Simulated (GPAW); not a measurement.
# Li K ELNES/XANES of LiTiO2 (R3m) from DFT, part 2 of 3

Aim: the near-edge shape at the Li K edge of LiTiO2 (R3m), and what the core hole does to it.

GPAW 26.7.0; X-ray absorption from dipole matrix elements to empty bands, plane-wave PAW LDA.

So far. Step 2 (The field without a hole): The mesh shows no gap, so the system is treated as a metal and the core electron is put at the Fermi level (neutral cell). Step 3 (Spectrum without a core hole, Li atom 4): Main maxima below 24 eV (height): 3.2 eV (0.46), 5.7 eV (1.53) and 12.2 eV (3.33). A K edge sees empty p states on the absorber.

### Step 5. Spectrum with XCH, Li atom 4

The holes are 6.9 Å apart. In GPAW the data set carries the hole's charge, so charge=0 means a charged cell and charge=-1 a neutral one. The excited electron is kept in the cell, where it fills the lowest empty states and screens the hole. After the field has converged, empty bands are computed with the density fixed and the dipole matrix elements are summed.

The input, xas.py:

```python
import numpy as np
from ase import Atoms
from ase.parallel import parprint, paropen
from gpaw import GPAW, PW, FermiDirac, Mixer, MixerDif, setup_paths
from gpaw.test import gen
setup_paths.insert(0, '.')
gen('Li', name='fch1s', xcname='LDA', corehole=(1, 0, 1), write_xml=True)
from gpaw.mpi import world
world.barrier()

atoms = Atoms('Ti7O14Li7',
    cell=[[4.37613844, -0.84218824, -5.22609084],
     [-2.91742563, -3.36875294, -5.22609084],
     [-1.45871281, 4.21094118, -5.22609084]],
    scaled_positions=[[0.998744, 0.998744, 0.998744],
     [0.14160114, 0.57017257, 0.28445829],
     [0.57017257, 0.28445829, 0.14160114],
     [0.28445829, 0.14160114, 0.57017257],
     [0.71302971, 0.85588686, 0.42731543],
     [0.42731543, 0.71302971, 0.85588686],
     [0.85588686, 0.42731543, 0.71302971],
     [0.588551, 0.588551, 0.588551],
     [0.73140814, 0.15997957, 0.87426529],
     [0.15997957, 0.87426529, 0.73140814],
     [0.87426529, 0.73140814, 0.15997957],
     [0.30283671, 0.44569386, 0.01712243],
     [0.01712243, 0.30283671, 0.44569386],
     [0.44569386, 0.01712243, 0.30283671],
     [0.407353, 0.407353, 0.407353],
     [0.55021014, 0.97878157, 0.69306729],
     [0.97878157, 0.69306729, 0.55021014],
     [0.69306729, 0.55021014, 0.97878157],
     [0.12163871, 0.26449586, 0.83592443],
     [0.83592443, 0.12163871, 0.26449586],
     [0.26449586, 0.83592443, 0.12163871],
     [0.172018, 0.172018, 0.172018],
     [0.31487514, 0.74344657, 0.45773229],
     [0.74344657, 0.45773229, 0.31487514],
     [0.45773229, 0.31487514, 0.74344657],
     [0.88630371, 0.02916086, 0.60058943],
     [0.60058943, 0.88630371, 0.02916086],
     [0.02916086, 0.60058943, 0.88630371]],
    pbc=True)
atoms.calc = calc = GPAW(legacy_gpaw=True, mode=PW(500), xc='LDA', setups={21: 'fch1s'},
    kpts={'size': (3, 3, 3), 'gamma': True}, occupations=FermiDirac(0.1),
    charge=-1, mixer=Mixer(0.1, 5, 50), maxiter=150,
    convergence={'density': 0.0001}, txt='scf.txt')
energy = atoms.get_potential_energy() + calc.get_reference_energy()
ef = calc.get_fermi_level()
out = dict(energy=energy, fermi=ef, forces=atoms.get_forces().tolist())
parprint(f'all-electron energy {energy:.4f} eV, Fermi level {ef:.4f} eV')
ev = np.array([[calc.get_eigenvalues(k, s) for k in range(len(calc.get_ibz_k_points()))] for s in range(calc.get_number_of_spins())])
out['homo'], out['lumo'], out['counts'] = ev[ev < ef].max(), ev[ev > ef].min(), sorted(set((ev < ef).sum((0, 2)).tolist()))
out['filled'] = (ev[:, 0] < ef).sum(1).tolist()

from ase.units import Ha
from gpaw.xas import dipole_matrix_elements
nb = int(calc.get_number_of_electrons() / 2) + 198
top, nb = nb, nb + 8 + nb // 12
nscf = calc.fixed_density(kpts={'size': (4, 4, 4), 'gamma': True}, nbands=nb,
    convergence={'bands': top, 'eigenstates': 1e-5}, maxiter=60, txt='nscf.txt')
cell = atoms.cell.array
ops = [cell.T @ U.T @ np.linalg.inv(cell.T) for U in nscf.wfs.kd.symmetry.op_scc]
E = np.arange(-6, 34, 0.1)
fwhm = np.interp(E, [4, 25], [0.9, 3.5])
Y, X, zero, highest = 0, 0, 1e9, 1e9
for spin in range(nscf.get_number_of_spins()):
    wfs = nscf.wfs
    A = dipole_matrix_elements(wfs.setups[21])
    eps = np.zeros((wfs.kd.nibzkpts, nb))
    d = np.zeros((3, A.shape[1], wfs.kd.nibzkpts, nb), complex)
    for kpt in wfs.kpt_u:
        if kpt.s == spin and 21 in kpt.P_ani:
            eps[kpt.k] = kpt.eps_n * Ha
            d[:, :, kpt.k] = (kpt.weight * wfs.nspins / 2) ** 0.5 * np.inner(A, kpt.P_ani[21])
    world.sum(eps)
    world.sum(d)
    T = np.einsum('amkn,bmkn->abkn', d, d.conj()).real
    T = sum(np.einsum('ai,ijkn,bj->abkn', R, T, R) for R in ops) / len(ops)
    empty = eps > ef
    zero, highest = min(zero, eps[empty].min()), min(highest, eps[:, top - 1].min())
    lines = [(eps, T, empty)] if spin == 0 else lines + [(eps, T, empty)]
for eps, T, empty in lines:
    f = np.einsum('aakn->akn', T).reshape(3, -1)
    x = eps.ravel() - zero
    w = np.interp(x, E, fwhm) / 2.35482
    g = np.exp(-0.5 * ((E[:, None] - x) / w) ** 2) / (w * (2 * np.pi) ** 0.5)
    Y = Y + (f * empty.ravel()) @ g.T
    X = X + (f * ~empty.ravel()) @ g.T
out.update(E=E.round(2).tolist(), xas=Y.tolist(), xes=X.tolist(), zero=zero, valid=highest - zero, nk=len(eps), nb=nb)
for i in range(0, len(E), 10):
    parprint(f'{E[i]:7.2f}', *(f'{v:10.3e}' for v in Y[:, i]))
import json
with paropen('out.json', 'w') as f:
    json.dump(out, f)
```

On the command line:

```bash
$ OMP_NUM_THREADS=1 mpirun -n 4 gpaw python xas.py
```

Numbers of over 12 decimals in the logs are rounded to 6 here.

What it wrote:

```text
Input parameters:
  charge: -1
  convergence: {density: 0.0001}
  kpts: {gamma: True,
         size: (3, 3, 3)}
  maxiter: 150
  mixer: {backend: pulay,
          beta: 0.1,
          method: separate,
          nmaxold: 5,
          weight: 50}
  mode: {ecut: 500.0,
         name: pw}
  occupations: {fixmagmom: False,
                name: fermi-dirac,
                width: 0.1}
  setups: {21: fch1s}

Initialize ...

[... PAW data sets ...]

Reference energy: -191938.229345  # eV

Spin-paired calculation

[... convergence settings ...]
Symmetries present (total): 1
  [... symmetry matrices ...]

27 k-points: 3 x 3 x 3 Monkhorst-Pack grid
14 k-points in the irreducible part of the Brillouin zone
       k-points in crystal coordinates                weights
   0:     0.00000000    0.00000000    0.00000000          1/27
   1:     0.00000000    0.00000000    0.33333333          2/27
   2:     0.00000000    0.33333333   -0.33333333          2/27
   3:     0.00000000    0.33333333    0.00000000          2/27
   4:     0.00000000    0.33333333    0.33333333          2/27
   5:     0.33333333   -0.33333333   -0.33333333          2/27
   6:     0.33333333   -0.33333333    0.00000000          2/27
   7:     0.33333333   -0.33333333    0.33333333          2/27
   8:     0.33333333    0.00000000   -0.33333333          2/27
   9:     0.33333333    0.00000000    0.00000000          2/27
          ...
  13:     0.33333333    0.33333333    0.33333333          2/27

Wave functions: Plane wave expansion
  Cutoff energy: 500.000 eV
  Number of coefficients (min, max): 6811, 6864
  Pulay-stress correction: 0.000000 eV/Ang^3 (de/decut=0.000000)
  Using FFTW library
  Wavefunction extrapolation:
    Improved wavefunction reuse through dual PAW basis

Occupation numbers: Fermi-Dirac:
  width: 0.1000  # eV

Eigensolver
   Davidson(niter=2)

Densities:
  Coarse grid: 36*36*36 grid
  Fine grid: 72*72*72 grid
  Total Charge: 0.000000

Density mixing:
  Method: separate
  Backend: pulay
  Linear mixing parameter: 0.1
  old densities: 5
  Width of damping distribution: 1.1
  Damping of long wavelength oscillations: 50

[... Hamiltonian set-up ...]
Number of atoms: 28
Number of atomic orbitals: 175
Number of bands in calculation: 110
Number of valence electrons: 176
Bands to converge: occupied

... initialized

Initializing position-dependent things.

Density initialized from atomic densities
Creating initial wave functions:
  110 bands from LCAO basis set

                Li
             O      O
                 Ti
              OO
            Ti     Ti
                O      O
          LO     Li     Li
            Li     LiO
         O      O
             TLi    Ti
                 OO
               Ti
            O      O

                Ti

Atomic positions and initial magnetic moments

Positions:
   0 Ti     0.000000   -0.000000  -15.658581    ( 0.0000,  0.0000,  0.0000)
   1 Ti    -1.458713   -0.842188   -5.206399    ( 0.0000,  0.0000,  0.0000)
   2 Ti     1.458713   -0.842188   -5.206399    ( 0.0000,  0.0000,  0.0000)
   3 Ti     0.000000    1.684376   -5.206399    ( 0.0000,  0.0000,  0.0000)
   4 Ti    -0.000000   -1.684376  -10.432490    ( 0.0000,  0.0000,  0.0000)
   5 Ti    -1.458713    0.842188  -10.432490    ( 0.0000,  0.0000,  0.0000)
   6 Ti     1.458713    0.842188  -10.432490    ( 0.0000,  0.0000,  0.0000)
[...]
25 Li     2.917426    1.684376   -7.923036    ( 0.0000,  0.0000,  0.0000)
  26 Li     0.000000   -3.368753   -7.923036    ( 0.0000,  0.0000,  0.0000)
  27 Li    -2.917426    1.684376   -7.923036    ( 0.0000,  0.0000,  0.0000)

Unit cell:
           periodic     x           y           z      points  spacing
  1. axis:    yes    4.376138   -0.842188   -5.226091    36     0.1708
  2. axis:    yes   -2.917426   -3.368753   -5.226091    36     0.1708
  3. axis:    yes   -1.458713    4.210941   -5.226091    36     0.1708

  Lengths:   6.868180   6.868180   6.868180
  Angles:   68.377844  68.377844  68.377844

Effective grid spacing dv^(1/3) = 0.1795

iter:   1  -244.663277
iter:   2  -232.841537   -0.50  -0.99
iter:   3  -227.669670   -0.31  -1.14
iter:   4  -227.451430   -0.49  -1.32
iter:   5  -227.522114   -1.30  -1.46
iter:   6  -228.500504   -1.04  -1.52
iter:   7  -227.395922   -1.37  -1.71
iter:   8  -227.543129   -1.20  -2.27
iter:   9  -227.405897   -2.20  -2.19
iter:  10  -227.391314   -3.23  -2.51
iter:  11  -227.385103c  -3.25  -2.74
iter:  12  -227.392831c  -2.81  -2.92
iter:  13  -227.384485c  -3.30  -2.76
iter:  14  -227.384629c  -4.09  -3.15
iter:  15  -227.384385c  -4.98  -3.23
iter:  16  -227.384487c  -4.05  -3.33
iter:  17  -227.384193c  -4.58  -3.30
iter:  18  -227.384239c  -5.43  -3.77
iter:  19  -227.384205c  -5.89  -3.92
iter:  20  -227.384095c  -5.71  -4.14c
iter:  21  -227.384131c  -6.41  -4.14c
iter:  22  -227.384134c  -7.17  -4.63c
iter:  23  -227.384136c  -7.39  -4.73c
iter:  24  -227.384128c  -7.65c -4.82c

Converged after 24 iterations.

Dipole moment: (-0.000000, 0.000001, 1.121737) |e|*Ang

Energy contributions relative to reference atoms: (reference = -191938.229345)

Kinetic:       +155.712140
Potential:     -171.047930
External:        +0.000000
XC:            -211.940135
Entropy (-ST):   -0.478081
Local:           +0.130838
SIC:             +0.000000
--------------------------
Free energy:   -227.623168
Extrapolated:  -227.384128

Showing only first 2 kpts
 Kpt  Band  Eigenvalues  Occupancy
  0    86      7.77345    1.58868
  0    87      7.83996    1.33024
  0    88      7.86050    1.23583
  0    89      7.86052    1.23574

  1    86      7.84610    1.30259
  1    87      7.88599    1.11245
  1    88      7.99674    0.58567
[...]
Fermi level: 7.90857

No gap
No difference between direct/indirect transitions

Forces in eV/Ang:
  0 Ti    0.00000   -0.00001    0.61083
  1 Ti   -0.26092   -0.07022   -0.33945
  2 Ti    0.19128   -0.19085   -0.33944
  3 Ti    0.06967    0.26109   -0.33944
  4 Ti    0.14273    0.15895   -0.03093
  5 Ti    0.06627   -0.20305   -0.03091
  6 Ti   -0.20903    0.04410   -0.03093
[...]
25 Li   -0.06594    0.20016   -0.04251
 26 Li    0.20631   -0.04298   -0.04251
 27 Li   -0.14038   -0.15719   -0.04251
Scalar-relativistic atomic LDA calculation for Li (Lithium, Z=3)
Core hole in 1s state (1s occupation: 1.0)
300 radial gridpoints.
|------------------------------------------------|
|------------------------------------------------|
[... the atom generator's iteration count ...]

Energy contributions:
-------------------------
Kinetic:       +4.802428
XC:            -0.868730
Potential:     -8.792701
-------------------------
Total:         -4.859003

state      eigenvalue         ekin         rmax
-----------------------------------------------
1s^1.0 :    -3.111117     4.172383        0.342
2s^1.0 :    -0.451969     0.630045        2.146
2p^0.0 :    -0.373048     0.566752        1.896
-----------------------------------------------
(units: Bohr and Hartree)

Generating PAW setup
Kinetic energy of the core from tauc = 4.172937
Cutoffs:
rc(s)=2.000
rc(p)=2.000
rc(d)=2.000
rc(vbar)=1.800
rc(comp)=2.000
rc(nct)=2.000

Kinetic energy of the core states: 4.172383
Charge: 1.0
Core electrons: 1.0
Valence electrons: 1.0
Pseudo-core charge: 0.040575
Shape function alpha=2.500
Pseudo-electron charge 1.068451
state    eigenvalue         norm
--------------------------------
2s(1) :    -0.451969     1.027876
*s    :     0.548031
2p(0) :    -0.373048     0.945113
*p    :     0.626952
*d    :     0.000000
--------------------------------

Diagonalizing with gridspacing h=0.050

state   all-electron     PAW
-------------------------------
2s:      -0.451969    -0.451984
2p:      -0.373048    -0.373160
*d:                   -0.093511
*f:                   -0.020693
-------------------------------
all-electron energy -192165.6135 eV, Fermi level 7.9086 eV
[...]
31.00  1.383e-03  1.383e-03  1.611e-03
  32.00  1.258e-03  1.258e-03  1.447e-03
  33.00  1.185e-03  1.185e-03  1.108e-03
```

Run time: 23 min. Hardware: 4 MPI ranks of Arm Neoverse N1, shared host; peak memory 1 GiB.

The Li K spectrum, Li atom 4, excited-electron core hole (neutral cell) (energy from the lowest empty level; intensity scaled to a mean of 1 over the first 20 eV; polarised curves are means over the symmetry-equivalent atoms):

```
E (eV)  isotropic  ε ⊥ c  ε ∥ c
  -2.0       0.00   0.00   0.00
  -1.5       0.00   0.00   0.00
  -1.0       0.00   0.00   0.00
  -0.5       0.02   0.02   0.02
   0.0       0.09   0.09   0.08
   0.5       0.18   0.21   0.13
   1.0       0.27   0.33   0.14
   1.5       0.53   0.69   0.21
   2.0       1.73   2.32   0.53
   2.5       3.14   3.96   1.49
   3.0       2.22   2.35   1.95
   3.5       1.71   1.82   1.49
   4.0       2.74   3.26   1.68
   4.5       2.64   2.37   3.18
   5.0       2.02   0.67   4.72
   5.5       1.56   0.22   4.24
   6.0       1.06   0.14   2.90
   6.5       0.93   0.36   2.08
   7.0       1.33   1.20   1.59
   7.5       2.09   2.43   1.40
   8.0       2.52   3.08   1.40
   8.5       2.37   2.90   1.33
   9.0       1.93   2.38   1.04
   9.5       1.42   1.79   0.68
  10.0       1.01   1.28   0.48
  10.5       0.77   0.92   0.45
  11.0       0.59   0.67   0.45
  11.5       0.46   0.48   0.42
  12.0       0.38   0.37   0.40
  12.5       0.34   0.31   0.39
  13.0       0.30   0.27   0.36
  13.5       0.25   0.22   0.32
  14.0       0.21   0.18   0.27
  14.5       0.18   0.16   0.23
  15.0       0.17   0.16   0.20
  15.5       0.18   0.17   0.18
  16.0       0.19   0.20   0.18
  16.5       0.22   0.24   0.20
  17.0       0.26   0.27   0.23
  17.5       0.29   0.30   0.28
  18.0       0.32   0.32   0.32
  18.5       0.34   0.33   0.37
  19.0       0.36   0.34   0.42
  19.5       0.38   0.34   0.46
  20.0       0.41   0.36   0.51
  20.5       0.44   0.38   0.55
  21.0       0.47   0.41   0.58
  21.5       0.50   0.44   0.61
  22.0       0.53   0.48   0.63
  22.5       0.56   0.52   0.64
  23.0       0.58   0.55   0.65
  23.5       0.59   0.57   0.65
  24.0       0.59   0.57   0.63
  24.5       0.58   0.57   0.60
  25.0       0.56   0.56   0.56
  25.5       0.53   0.54   0.51
  26.0       0.51   0.53   0.46
  26.5       0.49   0.53   0.42
  27.0       0.48   0.53   0.39
  27.5       0.49   0.55   0.38
  28.0       0.50   0.56   0.39
  28.5       0.52   0.57   0.41
  29.0       0.52   0.56   0.44
  29.5       0.52   0.55   0.48
  30.0       0.52   0.52   0.51
  30.5       0.50   0.49   0.53
  31.0       0.48   0.46   0.53
  31.5       0.46   0.43   0.52
  32.0       0.44   0.42   0.48
```

Main maxima below 24 eV (height): 2.5 eV (3.14), 4.2 eV (2.90), 8.1 eV (2.53) and 23.7 eV (0.59). 

The total-energy difference is 58.28 eV. One term is added: -3.34 eV, since the hole is spin-paired here and a spin-polarised one costs that much less in the free atom (computed apart). The photon energy is then 54.94 eV. The tabulated edge of the element is 54.7 eV. The functional leaves an error in such absolute values: in the free atom LDA prices this hole 1.0 eV below PBE (computed apart), and PBE is itself good to a few eV.

### Step 6. Reference energy of the cell

The cell and mesh change for the next run, so it gets a reference energy of its own.

The input, scf.py:

```python
import numpy as np
from ase import Atoms
from ase.parallel import parprint, paropen
from gpaw import GPAW, PW, FermiDirac, Mixer, MixerDif, setup_paths
from gpaw.test import gen
setup_paths.insert(0, '.')
gen('Li', name='nch1s', xcname='LDA', corehole=(1, 0, 0), write_xml=True)
from gpaw.mpi import world
world.barrier()

atoms = Atoms('TiO2Li',
    cell=[[-2.91742563, 0, 0],
     [1.45871281, -2.52656471, 0],
     [1.45871281, 0.84218824, 5.22609084]],
    scaled_positions=[[0.002512, 0.001256, 0.003768],
     [0.822898, 0.411449, 0.234347],
     [0.185294, 0.592647, 0.777941],
     [0.655964, 0.827982, 0.483946]],
    pbc=True)
atoms.calc = calc = GPAW(legacy_gpaw=True, mode=PW(500), xc='LDA', setups={3: 'nch1s'},
    kpts={'size': (8, 8, 8), 'gamma': True}, occupations=FermiDirac(0.1),
    charge=0, mixer=Mixer(0.1, 5, 50), maxiter=150,
    convergence={'density': 0.0001}, txt='scf.txt')
energy = atoms.get_potential_energy() + calc.get_reference_energy()
ef = calc.get_fermi_level()
out = dict(energy=energy, fermi=ef, forces=atoms.get_forces().tolist())
parprint(f'all-electron energy {energy:.4f} eV, Fermi level {ef:.4f} eV')
ev = np.array([[calc.get_eigenvalues(k, s) for k in range(len(calc.get_ibz_k_points()))] for s in range(calc.get_number_of_spins())])
out['homo'], out['lumo'], out['counts'] = ev[ev < ef].max(), ev[ev > ef].min(), sorted(set((ev < ef).sum((0, 2)).tolist()))
out['filled'] = (ev[:, 0] < ef).sum(1).tolist()
import json
with paropen('out.json', 'w') as f:
    json.dump(out, f)
```

On the command line:

```bash
$ OMP_NUM_THREADS=1 mpirun -n 4 gpaw python scf.py
```

What it wrote:

```text
Input parameters:
  convergence: {density: 0.0001}
  kpts: {gamma: True,
         size: (8, 8, 8)}
  maxiter: 150
  mixer: {backend: pulay,
          beta: 0.1,
          method: separate,
          nmaxold: 5,
          weight: 50}
  mode: {ecut: 500.0,
         name: pw}
  occupations: {fixmagmom: False,
                name: fermi-dirac,
                width: 0.1}
  setups: {3: nch1s}

Initialize ...

[...]
--------------------------------
2s(1) :    -0.105610     0.995217
*s    :     0.894390
2p(0) :    -0.041382     0.995581
*p    :     0.958618
*d    :     0.000000
--------------------------------

Diagonalizing with gridspacing h=0.050

state   all-electron     PAW
-------------------------------
2s:      -0.105610    -0.105589
2p:      -0.041382    -0.041286
*d:                    0.026692
*f:                    0.061621
-------------------------------
all-electron energy -27460.6166 eV, Fermi level 7.5080 eV
[key lines of the parts left out:]
Converged after 15 iterations.
Dipole moment: (-0.259554, -0.823432, -0.579211) |e|*Ang
Free energy:    -31.268921
Fermi level: 7.50798
```

The job ended after 42 s (4 MPI ranks; peak memory 0.21 GiB).

[end of part 2 of 3]

[Banner, clock and machine lines of the logs are left out without a mark of their own.]

[Logs are printed without paths, hosts, clocks, repeated set-up lines and the standing remarks that a program may print on its own settings, such as how far it seeks lower states.]

[Hosts, paths, dates, database ids (printed as entryN), source tags and the programs' standing remarks are cut or masked in the printed files.]

[Lists of maxima count a maximum above −3 eV only where it reaches 4 % of the highest in the window and stands out from its surroundings by 2 % of it (1.5 % where it reaches 55 %); shoulders and weaker maxima are passed over, and of the rest the first, up to two pre-edge ones and the few strongest are named.]
